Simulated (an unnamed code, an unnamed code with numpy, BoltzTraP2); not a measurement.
# NaHF2: deformation potentials from strained cells

Wanted: volume and shear deformation potentials of NaHF2, with elastic constants from the same runs. The cell was relaxed beforehand at this level; its volume lies 0.1 % over that of the starting entry.

Method: DFT PBEsol, scalar-relativistic, plane waves, PAW, in the unnamed code.

Report form: the programs' logs are mostly left out.

## 1. Starting point

Symmetry: R-3m, No. 166, trigonal system. The conventional cell has a = 3.477 Å, b = 3.477 Å, c = 13.740 Å, α = 90.00°, β = 90.00°, γ = 120.00°. Nearest to Na lie 6 F at 2.31 Å. H has 2 F at 1.14 Å nearest. F has 1 H at 1.14 Å and 3 Na at 2.31 Å nearest. Farther neighbours and most contacts between anions are not listed.

## 2. Tight relaxation

The runs that follow take small differences, which need a base closer to rest than an ordinary relaxation gives.

Contents of input.yaml:

```yaml
crystal:
  lattice:
    - [1.7385101019, 1.0037291088, 4.5798708014]
    - [-1.7385101019, 1.0037291088, 4.5798708014]
    - [0.0, -2.0074587171, 4.5798706919]
  atoms:
    - { symbol: Na, position: [1.0, 0.0, 0.0] }
    - { symbol: H, position: [0.5, 0.5, 0.5] }
    - { symbol: F, position: [0.4168751171, 0.4168751171, 0.4168751171] }
    - { symbol: F, position: [0.5831248829, 0.5831248829, 0.5831248829] }
kpoints:
  mp_grid: { grid: [9, 9, 9] }
hamiltonian:
  xc: pbesol
scf:
  occupations: { method: fixed }
output:
  forces: true
  stress: true
  eigenvalues: true
relax:
  adjacent_minimum: "off"
  f_tol: 0.001
  max_steps: 60
  cell: { stress_tol: 0.01 }
```

Launch:

```
$ dft run input.yaml --threads 2 --pin off --max-ram 5120MiB --backend cpu --events-out ev --progress --plain --runs-dir out
```

Wall time 11 s (2 threads of Arm Neoverse N1, shared host); peak memory 0.35 GiB.

The steps of the relaxation:

```
step  energy less that of the first step (eV)  largest force component (eV/Å)  pressure (GPa)  volume (Å³)
   1                                   0.0000                          0.0006            0.00        47.95
   2                                   0.0000                          0.0001            0.00        47.96
   3                                   0.0001                          0.0003            0.00        47.96
  4*                                   0.0000                          0.0002            0.00        47.96
```

Relaxation steps marked * repeat the geometry before them on a plane-wave basis chosen anew for their cell, so energy and pressure can jump there.

Forces are held to the 12 operations that the run works with; a distortion that breaks them can't arise in this run.

```
conventional cell, symmetrised  before   after  change
                         a (Å)   3.477   3.479  +0.0 %
                         b (Å)   3.477   3.479  +0.0 %
                         c (Å)  13.740  13.730  -0.1 %
              volume (Å³/atom)   11.99   11.99  +0.0 %
```

The relaxed structure:

```cif
data_structure
_symmetry_space_group_name_H-M 'P 1'
_symmetry_Int_Tables_number 1
_cell_length_a 4.9980
_cell_length_b 4.9980
_cell_length_c 4.9980
_cell_angle_alpha 40.731
_cell_angle_beta 40.731
_cell_angle_gamma 40.731
_cell_volume 47.96
loop_
_atom_site_label
_atom_site_type_symbol
_atom_site_fract_x
_atom_site_fract_y
_atom_site_fract_z
_atom_site_occupancy
Na1 Na 0.00000 0.00000 0.00000 1
H2 H 0.50000 0.50000 0.50000 1
F3 F 0.41682 0.41682 0.41682 1
F4 F 0.58318 0.58318 0.58318 1
```

Numbers from this step:

* free energy: -3095.9070 eV
* pressure: 0.004549 GPa
* energy per atom: -773.9768 eV
* volume per atom: 11.99 Å³
* VBM k: 0.4444, 0.4444, 0.4444
* CBM k: 0, 0, 0
* gap on the ground-state mesh: 6.907 eV
* direct gap on the ground-state mesh: 7.065 eV

## 3. Curvature at the band edges

Central differences along 13 directions give the curvature at each extremum. Two step lengths are used, which the caption names.

Contents of input.yaml:

```yaml
crystal:
  lattice:
    - [1.7393253701, 1.0041998042, 4.5766780747]
    - [-1.7393253701, 1.0041998042, 4.5766780747]
    - [0.0, -2.0084001077, 4.5766779652]
  atoms:
    - { symbol: Na, position: [1.0, 0.0, 0.0] }
    - { symbol: H, position: [0.5, 0.5, 0.5] }
    - { symbol: F, position: [0.4168208586, 0.4168208586, 0.4168208586] }
    - { symbol: F, position: [0.5831791414, 0.5831791414, 0.5831791414] }
kpoints:
  mp_grid: { grid: [9, 9, 9] }
hamiltonian:
  xc: pbesol
scf:
  occupations: { method: gaussian, width: 0.01 }
  n_extra_bands: 10
output:
  eigenvalues: true
  eigenstates:
    kpoints:
      - [0.0, 0.0, 0.0]
      - [0.002214578, -0.002214578, 0.0]
      - [0.001278587, 0.001278587, -0.002557174]
      - [0.005827208, 0.005827208, 0.005827207]
      - [0.00247004, -0.000661846, -0.001808195]
      - [0.000661846, -0.00247004, 0.001808195]
      - [0.005686401, 0.002554515, 0.004120458]
      - [-0.002554515, -0.005686401, -0.004120458]
      [... 151 more points cut here ...]
checkpoint:
  read: start.run
  write: ck
  compress: false
  write_wavefunctions: false
  write_every: 100000
```

The job ended after 5.9 s (2 threads; peak memory 0.33 GiB; 12 s of CPU time).

This step gave:

* free energy: -3095.9072 eV
* gap: 6.902 eV
* least direct gap at the extrema: 7.065 eV

Principal masses from central differences at 0.008 and 0.03 1/Å; none where several bands meet, where no mass tensor could be fitted or where the gap at the point is too small for a parabola. Band extrema:

```
      band       point    k1      k2       k3  valleys in the zone  degeneracy  E - E_VBM (eV)  direct gap there (eV)  m1 (m_e)  m2 (m_e)  m3 (m_e)  DOS mass of one valley (m_e)  conductivity mass (m_e)  non-parabolicity (1/eV)
conduction           Γ     0       0        0                    1           1           6.902                  7.065     0.607     0.627     0.627                         0.621                    0.621                        -
   valence           T  -0.5    -0.5     -0.5                    1           2               0                  8.669         -         -         -                             -                        -                        -
   valence  Γ-S_0 0.30     0  0.1037  -0.1037                    6           1         -0.1122                  7.802     0.984       6.5      20.9                          5.11                     2.46                        -
```

The refined gap is 6.902 eV, 5 meV under the value on the ground-state mesh, which misses an extremum.

## 4. Strained cell: uniform, +0.5 %

Uniform scaling of the cell gives the volume potentials and the stiffness against it.

The cell differs from the one that the last finished run ended in (a 4.998 → 5.023 Å, b 4.998 → 5.023 Å, c 4.998 → 5.023 Å).

Contents of input.yaml:

```yaml
crystal:
  lattice:
    - [1.7480219969, 1.0092208032, 4.5995614651]
    - [-1.7480219969, 1.0092208032, 4.5995614651]
    - [0.0, -2.0184421082, 4.599561355]
  atoms:
    - { symbol: Na, position: [1.0, 0.0, 0.0] }
    - { symbol: H, position: [0.5, 0.5, 0.5] }
    - { symbol: F, position: [0.4168208586, 0.4168208586, 0.4168208586] }
    - { symbol: F, position: [0.5831791414, 0.5831791414, 0.5831791414] }
kpoints:
  mp_grid: { grid: [6, 6, 6] }
hamiltonian:
  xc: pbesol
scf:
  occupations: { method: gaussian, width: 0.01 }
  n_extra_bands: 8
output:
  forces: true
  stress: true
  eigenvalues: true
  eigenstates: { kpoints: [[0.0, 0.0, 0.0], [0.5, 0.5, 0.5]] }
  write_potential: true
  volumetric_format: npy
relax:
  adjacent_minimum: "off"
  f_tol: 0.002
  max_steps: 30
```

It took 5.1 s on 2 threads; peak memory 0.3 GiB; 9.7 s of CPU time.

No atom moved by 0.005 Å in the relaxation.

From the run's Fermi level; bands 1 to 12 are filled. Levels at the listed points:

```
 k1   k2   k3  band 10 (eV)  band 11 (eV)  band 12 (eV)  band 13 (eV)  band 14 (eV)  band 15 (eV)
  0    0    0        -3.655        -3.655        -3.595         3.428         9.707          10.9
0.5  0.5  0.5        -4.133        -3.428        -3.428         5.206          6.26         12.74
```

The pressure is -0.52 GPa.

## 5. Strained cell: uniform, -0.5 %

The opposite sign, so that central differences cancel the even orders.

The cell differs from the one that the last finished run ended in (a 5.023 → 4.973 Å, b 5.023 → 4.973 Å, c 5.023 → 4.973 Å).

Changes to input.yaml since step 4:

```diff
@@ -2,5 +2,5 @@
   lattice:
-    - [1.7480219969, 1.0092208032, 4.5995614651]
-    - [-1.7480219969, 1.0092208032, 4.5995614651]
-    - [0.0, -2.0184421082, 4.599561355]
+    - [1.7306287432, 0.9991788052, 4.5537946843]
+    - [-1.7306287432, 0.9991788052, 4.5537946843]
+    - [0.0, -1.9983581071, 4.5537945753]
   atoms:
```

Run time: 5 s. Hardware: 2 threads; peak memory 0.3 GiB; 9.5 s of CPU time.

No atom moved by 0.005 Å in the relaxation.

From the run's Fermi level; bands 1 to 12 are filled. Levels at the listed points:

```csv
k1,k2,k3,band 10 (eV),band 11 (eV),band 12 (eV),band 13 (eV),band 14 (eV),band 15 (eV)
0,0,0,-3.724,-3.724,-3.632,3.475,9.827,11.12
0.5,0.5,0.5,-4.204,-3.475,-3.475,5.23,6.441,12.8
```

The pressure is 0.57 GPa.

## 6. Strained cell: along x, +0.5 %

A stretch along x gives the potentials and stresses for that axis.

Changes to input.yaml since step 5:

```diff
@@ -2,5 +2,5 @@
   lattice:
-    - [1.7306287432, 0.9991788052, 4.5537946843]
-    - [-1.7306287432, 0.9991788052, 4.5537946843]
-    - [0.0, -1.9983581071, 4.5537945753]
+    - [1.7480219969, 1.0041998042, 4.5766780747]
+    - [-1.7480219969, 1.0041998042, 4.5766780747]
+    - [0.0, -2.0084001077, 4.5766779652]
   atoms:
```

It took 7.7 s on 2 threads; peak memory 0.34 GiB; 15 s of CPU time.

Hardly anything moved in the relaxation; the energy changed by under 0.2 meV an atom.

From the run's Fermi level; bands 1 to 12 are filled. Levels at the listed points:

```
 k1   k2   k3  band 10 (eV)  band 11 (eV)  band 12 (eV)  band 13 (eV)  band 14 (eV)  band 15 (eV)
  0    0    0        -3.685         -3.68        -3.605         3.442         9.757            11
0.5  0.5  0.5        -4.159        -3.448        -3.442          5.21         6.332         12.76
```

## 7. Strained cell: along x, -0.5 %

Changes to input.yaml since step 6:

```diff
@@ -2,4 +2,4 @@
   lattice:
-    - [1.7480219969, 1.0041998042, 4.5766780747]
-    - [-1.7480219969, 1.0041998042, 4.5766780747]
+    - [1.7306287432, 1.0041998042, 4.5766780747]
+    - [-1.7306287432, 1.0041998042, 4.5766780747]
     - [0.0, -2.0084001077, 4.5766779652]
```

It took 7.7 s on 2 threads; peak memory 0.34 GiB; 15 s of CPU time.

Hardly anything moved in the relaxation; the energy changed by under 0.2 meV an atom.

From the run's Fermi level; bands 1 to 12 are filled. Levels at the listed points:

```csv
k1,k2,k3,band 10 (eV),band 11 (eV),band 12 (eV),band 13 (eV),band 14 (eV),band 15 (eV)
0,0,0,-3.702,-3.697,-3.625,3.457,9.773,11.01
0.5,0.5,0.5,-4.175,-3.464,-3.457,5.222,6.363,12.78
```

## 8. Strained cell: along z, +0.5 %

A stretch along z gives the potentials and stresses for that axis.

The cell differs from the one that the last finished run ended in (a 4.995 → 5.019 Å, b 4.995 → 5.019 Å, c 4.998 → 5.019 Å).

Changes to input.yaml since step 7:

```diff
@@ -2,5 +2,5 @@
   lattice:
-    - [1.7306287432, 1.0041998042, 4.5766780747]
-    - [-1.7306287432, 1.0041998042, 4.5766780747]
-    - [0.0, -2.0084001077, 4.5766779652]
+    - [1.7393253701, 1.0041998042, 4.5995614651]
+    - [-1.7393253701, 1.0041998042, 4.5995614651]
+    - [0.0, -2.0084001077, 4.599561355]
   atoms:
```

Wall time 5.1 s (2 threads); peak memory 0.3 GiB; 9.7 s of CPU time.

From the run's Fermi level; bands 1 to 12 are filled. Levels at the listed points:

```csv
k1,k2,k3,band 10 (eV),band 11 (eV),band 12 (eV),band 13 (eV),band 14 (eV),band 15 (eV)
0,0,0,-3.672,-3.672,-3.615,3.443,9.723,10.91
0.5,0.5,0.5,-4.149,-3.443,-3.443,5.217,6.29,12.75
```

## 9. Strained cell: along z, -0.5 %

The cell differs from the one that the last finished run ended in (a 5.019 → 4.977 Å, b 5.019 → 4.977 Å, c 5.019 → 4.977 Å, α 40.6 → 40.9°, β 40.6 → 40.9°, γ 40.6 → 40.9°).

Changes to input.yaml since step 8:

```diff
@@ -2,5 +2,5 @@
   lattice:
-    - [1.7393253701, 1.0041998042, 4.5995614651]
-    - [-1.7393253701, 1.0041998042, 4.5995614651]
-    - [0.0, -2.0084001077, 4.599561355]
+    - [1.7393253701, 1.0041998042, 4.5537946843]
+    - [-1.7393253701, 1.0041998042, 4.5537946843]
+    - [0.0, -2.0084001077, 4.5537945753]
   atoms:
```

Elapsed: 5 s, on 2 threads; peak memory 0.3 GiB; 9.6 s of CPU time.

From the run's Fermi level; bands 1 to 12 are filled. Levels at the listed points:

```
 k1   k2   k3  band 10 (eV)  band 11 (eV)  band 12 (eV)  band 13 (eV)  band 14 (eV)  band 15 (eV)
  0    0    0        -3.706        -3.706        -3.611         3.459         9.811         11.11
0.5  0.5  0.5        -4.188        -3.459        -3.459         5.219         6.409         12.79
```

## 10. Deformation potentials

Levels of different cells share no zero. Differences between bands need none; single edges are taken against a deep semicore band.

This step: DFT PBEsol, scalar-relativistic, plane waves, PAW (unnamed code with numpy post-processing).

Numbers from this step:

```
modulus for uniform scaling (Voigt)     : 36.1 GPa
conduction volume potential             : 0.525 eV, from the deepest semicore band
valence volume potential                : 3.681 eV, from the deepest semicore band
longitudinal constants                  : 43.6, 43.6, 95.3 GPa, along x, y and z of the run's Cartesian frame, ions relaxed
effective acoustic potentials           : 1.38, 4.22 eV, electrons and holes, as the scattering model takes them: the volume part, with a shear part where a uniaxial potential or b and d were obtained; below cubic symmetry the r.m.s. over the strain directions that were run, each counted once
bulk modulus                            : 30.3 GPa
volume deformation potential of the gap : -3.157 eV, dE_gap/dlnV
pressure coefficient of the gap         : 103.4 meV/GPa
```

Central differences at +-0.005; hydro per unit volume strain; mean over a degenerate set; potential at the nuclei: smooth potential under a Gaussian of 0.2 Å, mean over atoms; neither reference gives absolute potentials. Deformation, by row:

| strain | band | point | kx (Å⁻¹) | ky (Å⁻¹) | kz (Å⁻¹) | dE/d(strain), from the electrostatic potential at the nuclei (eV) | the same from the deepest semicore band (eV) | lowest branch less the mean (eV) | highest branch less the mean (eV) |
| --- | --- | --- | --- | --- | --- | --- | --- | --- | --- |
| hydro | conduction | Γ | 0 | 0 | 0 | - | 0.525 | - | - |
| hydro | valence | T | 0 | 0 | -0.686 | - | 3.681 | 0 | 0 |
| xx | conduction | Γ | 0 | 0 | 0 | - | -0.219 | - | - |
| xx | valence | T | 0 | 0 | -0.686 | - | 2.931 | -0.693 | 0.693 |
| zz | conduction | Γ | 0 | 0 | 0 | - | 1.941 | - | - |
| zz | valence | T | 0 | 0 | -0.686 | - | 5.158 | 0 | 0 |

One per cent more volume, by uniform scaling, moves the gap of 6.90 eV by -32 meV.

## 11. Outcome

```json
{
  "modulus for uniform scaling (Voigt)": "36.1 GPa",
  "conduction volume potential": "0.525 eV, from the deepest semicore band",
  "valence volume potential": "3.681 eV, from the deepest semicore band",
  "longitudinal constants": "43.6, 43.6, 95.3 GPa, along x, y and z of the run's Cartesian frame, ions relaxed",
  "effective acoustic potentials": "1.38, 4.22 eV, electrons and holes, as the scattering model takes them: the volume part, with a shear part where a uniaxial potential or b and d were obtained; below cubic symmetry the r.m.s. over the strain directions that were run, each counted once",
  "bulk modulus": "30.3 GPa",
  "volume deformation potential of the gap": "-3.157 eV, dE_gap/dlnV",
  "pressure coefficient of the gap": "103.4 meV/GPa"
}
```

**Reading.** The gap changes by -3.16 eV per unit of uniform volume strain, and by 103 meV per GPa of hydrostatic pressure. Uniform shrinking of the cell opens the gap. Differences between bands need no reference. Shifts of a single edge depend on the reference, and the one used here is not absolute. Heavy hole masses rest on level differences of a few meV, which the changing plane-wave count disturbs at this cutoff; they can be off by a quarter.

[Launcher and loader lines and one remark on files are left out of these logs.]

[Logs are printed without paths, hosts, clocks, repeated set-up lines and the standing remarks that a program may print on its own settings, such as how far it seeks lower states.]

[Hosts, paths, dates, database ids (printed as entryN), source tags and the programs' standing remarks are cut or masked in the printed files.]
